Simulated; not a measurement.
# CaO (Fm-3m): Li_Ca, q = +1, part 2 of 2

How does the lattice of CaO (Fm-3m) respond to Li_Ca at charge +1, and which states lie at the filling edge? The model is a cell of 54 host atoms with 1 Ca taken out and 1 Li put in.

Plane-wave PAW DFT, r2SCAN; relaxation and single points of a defect supercell at fixed charge in a uniform background.

So far: Set-up; Geometry, r2SCAN.

**3. Single point on the relaxed structure**

Level of this step: plane-wave PAW DFT, r2SCAN; single point of a charged defect supercell on the structure relaxed with r2SCAN; PAW set soft_1.

Defect states can disperse in a cell of this size, so the energy is taken again at a 2×2×2 shifted mesh, on the relaxed structure. This run also reports how far each state near the gap is spread.

The sampling is now a 2×2×2 shifted mesh.

The input, qp1.point/input.yaml:

```yaml
crystal:
  checkpoint: "../qp1.relax_smeared.run"
  host: checkpoint
total_charge: 1
basis:
  ecutwfc: 500
  xc_grid: 2
hamiltonian:
  xc: r2scan
  pseudopotentials: { kind: paw, paw: { folder: soft_1 } }
kpoints:
  mp_grid: { grid: [2, 2, 2], shift: [0.5, 0.5, 0.5] }
scf:
  occupations: { method: fermi_dirac, width: 0.01 }
  max_iter: 60
output:
  forces: true
  eigenvalues: true
  charged_corrections:
    epsilon: 3.85
    static_epsilon: 16.67
    defect_position: [0.666667, 0.666667, 0.333333]
  eigenstates: { localisation: true }
  populations: true
  band_densities: [{ bands: [v1, v1] }, { bands: [c1, c1] }]
  write_density: true
  write_potential: true
  volumetric_format: npy
checkpoint:
  read: "../qp1.relax_smeared.run"
  write: "../qp1.point.run"
  compress: false
  write_wavefunctions: false
  write_every: 100000
```

On the command line:

```sh
$ dft run input.yaml --threads 4 --pin off --max-ram 15073MiB --backend cpu --events-out ev --progress --plain --runs-dir out
```

Numbers of over 12 decimals in the logs are rounded to 6 here.

The program printed:

```text
[...]
crystal.checkpoint: the structure is that of <dir>, a `relax` run, at its step 5: its result, under r2scan at a charge of 1 e; 54 atoms read, 0 with a starting moment; crystal.structure_sha256 for this input is
[...]
Crystal: 54 atoms, lattice volume = 744.345 Å³
Basis set: ecut = 500 eV, 18883 PW (Γ), exchange–correlation on 150×150×150 points (8 copies of the dense FFT grid, shifted against one another)
Bands: 266, of which v1, the nominal top of the filled ones, is band 212 counted from 1 (211 counted from 0)
Symmetry: 1 space group operations
[...]
k-points: 4 of 8 (time reversal used)
[...]
SCF iter  11: F=-63026.178270 eV  HF=-63026.178270 eV  |F-HF|=3.62e-8  |Δ(HF+E_count)|=   6.33e-8  Δρ=2.04e-6  dr2=6.81e-8  dr2_τ=1.72e-9  ethr=2.36e-11  ⟨swp⟩=22.0  Hψ=8468  notcnv=0
SCF 1 converged in 11 iterations: F = -63026.178270 eV  dr2 = 6.81e-8
[...]
SCF converged after 11 iterations
Free energy (F): -63026.178270 eV
[...]
Internal energy: -63026.163302 eV  (E = F + TS)
E sigma→0 (E₀):  -63026.170786 eV
Entropy (-TS):   -0.014968 eV (-0.277 meV/atom)
Fermi energy:    6.889975 eV
[...]
--- Forces (eV/Å), atoms counted from 1 ---
  atom   1  Ca     0.00602021     0.01074067     0.01108465
  atom   2  O      0.00493099    -0.00751177     0.00566900
  [... 6 atoms left out ...]
  atom   9  Ca    -0.00365965     0.00111291     0.00255197
  [... 18 atoms left out ...]
  atom  28  O      0.00585483     0.01377383     0.00751298
  [... 3 atoms left out ...]
  atom  32  O      0.00847125     0.01129273     0.01122145
  [... 1 atom left out ...]
  atom  34  O      0.00184650    -0.01073829    -0.01506691
  [... 9 atoms left out ...]
  atom  44  O      0.01063536     0.00856876     0.01116080
  atom  45  Ca     0.00036852    -0.00666123    -0.00145109
  atom  46  O     -0.01390056    -0.00710259    -0.00989857
  [... 2 atoms left out ...]
  atom  49  Ca    -0.00470253    -0.00789416    -0.00640271
  atom  50  O     -0.01423987    -0.01138492    -0.01582384
  atom  51  Li     0.00514257    -0.00024485    -0.00464336
  [... 3 atoms left out ...]
  max |Σ_I F_I| component: 3.42e-2 eV/Å
--- Charged-cell corrections in eV (Makov–Payne, q = +1.000 e, ε = 3.850 of the electrons, 16.670 with the ions) ---
[...]
E_corr1          = +0.595995  (monopole, q²α_M/2εL)
  F Makov-Payne    = n/a  (the rows are of the electrons' constant alone; dft place-levels tells what screens the charge)
[...]
--- Band table (eV) ---
[...]
[... further k-points left out ...]
--- Löwdin populations: 54 sites ---
  site symbol       q [e]
     0     Ca      8.3304
     1      O      7.3215
  [... 6 atoms left out ...]
     8     Ca      8.3273
  [... 18 atoms left out ...]
    27      O      7.2968
  [... 3 atoms left out ...]
    31      O      7.2955
  [... 1 atom left out ...]
    33      O      7.2995
  [... 9 atoms left out ...]
    43      O      7.2939
    44     Ca      8.3272
    45      O      7.2972
  [... 2 atoms left out ...]
    48     Ca      8.3271
    49      O      7.2960
    50     Li      2.3190
  [... 3 atoms left out ...]
  spilling = 0.017633 (of n_electrons = 424.000000)
--- Band densities, each state counted as filled ---
  window                                       electrons  max residual (eV)  cut levels
  bands: [v1, v1]                               2.000000             3.9e-6           1
  bands: [c1, c1]                               2.000000             3.9e-6           1
```

It took 1.8 min on 4 threads of Intel Xeon Platinum 8259CL at 2.50GHz (Skylake/Cascade Lake), shared host; peak memory 4.6 GiB.

The column dr2 measures how far the density is from self-consistency, as an energy; F and HF (Harris–Foulkes) agree once it is small.

Under r2SCAN at a 2×2×2 shifted mesh the largest force component on this structure is 0.02 eV/Å.

States next to the filling edge at the first k-point, on the run's own zero (eigenstates.tsv). The participation number counts the atoms that a state is spread over, of 54; bands count from 0.

```
spin  band  energy (eV)  occupation  participation  largest share on  share
both   205        6.682        2.00           24.2               O32   0.07
both   206        6.682        2.00           24.3               O34   0.07
both   207        6.694        2.00           22.0               O50   0.06
both   208        6.730        2.00           12.9               O44   0.18
both   209        6.730        2.00           13.1               O32   0.17
both   210        6.843        1.98           30.3               O44   0.04
both   211        6.983        0.00           28.8               O44   0.05
both   212        6.983        0.00           28.8               O50   0.05
both   213       11.957        0.00           44.0               Ca5   0.03
both   214       11.959        0.00           43.9              Ca47   0.03
both   215       11.959        0.00           43.9               Ca5   0.03
```

Valence electrons by atom (Löwdin), nearest atoms first, with the excess over far atoms of the same element, which can also hold differences between inequivalent host sites (the log counts sites from 0):

```
atom  distance from the centre (Å)  electrons  excess
Li51                          0.08      2.319       -
 O34                          2.42      7.300  -0.022
 O28                          2.44      7.297  -0.025
 O46                          2.44      7.297  -0.024
 O32                          2.45      7.295  -0.026
 O50                          2.46      7.296  -0.026
 O44                          2.46      7.294  -0.028
Ca49                          3.34      8.327  -0.004
```

Valence density in the ac plane at fractional y = 0.667, through the centre, with atoms of Ca and Li within 0.45 Å of it. It is the smooth field of the valence electrons, not physical close to the nuclei.

Ten even steps from '_' (0.0 e/Å³) to '@' (7.9 e/Å³), each cell a mean:
```
**++::__________::++**++..__________::++**--__________..==
::::..____________..::::..____________..::..______________
__________________________________________________________
__________________________________________________________
__________________________________________________________
________________..__________________..________________....
--..__________..--==::____________::====..__________..--++
##==..________..==####--__________::**##++..__________--##
##++::__________::++##++..__________--****--__________..==
::::..____________..::--..____________::--::______________
__________________________________________________________
__________________________________________________________
__________________________________________________________
________________....__________________________________....
--..__________..--==--..____________::::____________..--++
##==..________..==####--____________==@@==__________..==##
##++::__________..++##++..____________----____________..==
::::..____________..::::..______________________________..
__________________________________________________________
__________________________________________________________
__________________________________________________________
________________..________________......______________....
--..__________..====::____________::++==::__________..--++
##==..________..++####--__________::**%%**::__________--##
```
Columns run along a (10.2 Å), rows up along c (10.2 Å). Atoms in or near the plane, at fractional coordinates: Ca at (0.00, 0.00), Ca at (0.00, 0.33), Ca at (0.00, 0.67), Ca at (0.33, 0.00), Ca at (0.34, 0.33), Ca at (0.34, 0.66), Ca at (0.67, 0.00), Li at (0.66, 0.34), Ca at (0.67, 0.66).

Electrostatic potential energy in the ac plane at fractional y = 0.667, through the centre, with atoms of Ca and Li within 0.45 Å of it. With pseudopotentials it is smooth inside the atoms' cores, unlike the true potential.

Values in eV, 13 rows by 16 columns, each cell a mean:
```
-39 -12   8  10  -5 -38 -29   3  10   4 -25 -36  -4   9   7 -16
  5   5   9  11  10   6   3   7  11  11   8   4   6  10  11   9
  8  11  11   8   5   7  10  11   9   6   6  10  11  10   6   4
-24   4  10   4 -24 -32  -2  10   7 -14 -35 -10   8   9  -4 -36
-52 -15   8   8 -15 -52 -33   4   9  -5 -45 -45  -2   9   4 -31
 -7  -3   8  11   8  -4  -8   5  11  10   1 -10   1   9  11   6
  9  10  10   9   8   9  10  11  11  11  11  10  10  10   9   8
 -6   9  11   5 -14 -15   5  11  11   3  -3   8  12   9  -3 -20
-49  -7   9   7 -24 -55 -27   6  11   3 -23 -12   9  11  -2 -45
-24  -9   8  11   5 -18 -20   3  11  11   5   1   9  12  10  -4
  8   8  10  10  10   9   8   9  10  10  11  11  12  11  10   9
  3  10  11   6  -4   0   9  11   8  -2  -5   7  11  10   1  -7
-40  -1  10   4 -32 -49 -13   8   8 -16 -52 -30   4   9  -5 -48
```
Columns run along a (10.2 Å; values clipped at the 3rd and 97th percentile), rows up along c (10.2 Å). Atoms in or near the plane, at fractional coordinates: Ca at (0.00, 0.00), Ca at (0.00, 0.33), Ca at (0.00, 0.67), Ca at (0.33, 0.00), Ca at (0.34, 0.33), Ca at (0.34, 0.66), Ca at (0.67, 0.00), Li at (0.66, 0.34), Ca at (0.67, 0.66).

From the caveats of place-levels on the r2SCAN run of this state at a 2×2×2 shifted mesh, each cut to its opening words:

- charge +1: it parts from the run at its places by a charge that spreads by about 4 Å along one vector (1.4 Å or more is wide), by its potential at epsilon 3.85, taken for [...]
- charge +1: a band-filling correction moves a carrier to the host's band edge, which changes its energy by -0.164 eV
- charge +1: its alignment with the host at atomic sites is doubtful: the cell is too small to show whether the defect's potential has decayed: take a larger one

**4. What came out**

```
charge                                                                 : +1
total moment                                                           : none, the run has no spin polarisation
energy gained in the first finished relaxation of this state as set up : 0.69 eV, from the randomly displaced start
largest displacement from the ideal sites                              : 0.08 Å
neighbours of Li51                                                     : O 2.35, O 2.42, O 2.43, O 2.47, O 2.48, O 2.54 Å
move of Li51 off its site                                              : 0.08 Å
states at the filling edge                                             : filled in part
```

In words: At charge +1 the cell relaxes by 0.69 eV from its start (a figure that depends in part on that start) in its first finished relaxation; after the last one (r2SCAN) atoms stand up to 0.08 Å from the ideal sites. place-levels (r2SCAN) holds charge +1 at 0 μB (lowest) and 2 μB (0.00 eV over the lowest), and puts (+1/0) at 0.00 eV (with band filling) above the valence top, with a gap of 4.20 eV. The energy fell by 0.693 eV from the randomly displaced start; against the sites as typed, Li51 ends farthest off, by 0.08 Å, once the mean shift is taken out. Against a neutral run at the same places, place-levels reads the difference in charge as wide (4.01 Å where it is widest against the cell, wide from 1.44 Å); the carrier so read can be that of either run. Under r2SCAN at a 2×2×2 shifted mesh, some levels at the filling edge are filled in part, under a smearing of 0.01 eV. Under r2SCAN at a 2×2×2 shifted mesh, the place-levels run that reads this state adds a band-filling term of -0.16 eV, which it does where it finds carriers beyond a band edge of the host. Fixed occupations did not converge here, and a width of 0.01 eV did. Keep in mind: r2SCAN makes the gap too small and tends to spread out bound carriers.

[Logs are printed without paths, hosts, clocks, repeated set-up lines and the standing remarks that a program may print on its own settings, such as how far it seeks lower states.]

[Hosts, paths, dates, database ids (printed as entryN), source tags and the programs' standing remarks are cut or masked in the printed files.]

[A defect's name tells the site on which it was built; relaxed atoms can leave that site.]

[For some hosts the program warned that the k-mesh of the response run may be too coarse for force constants and the static dielectric constant; such warnings are not shown here.]
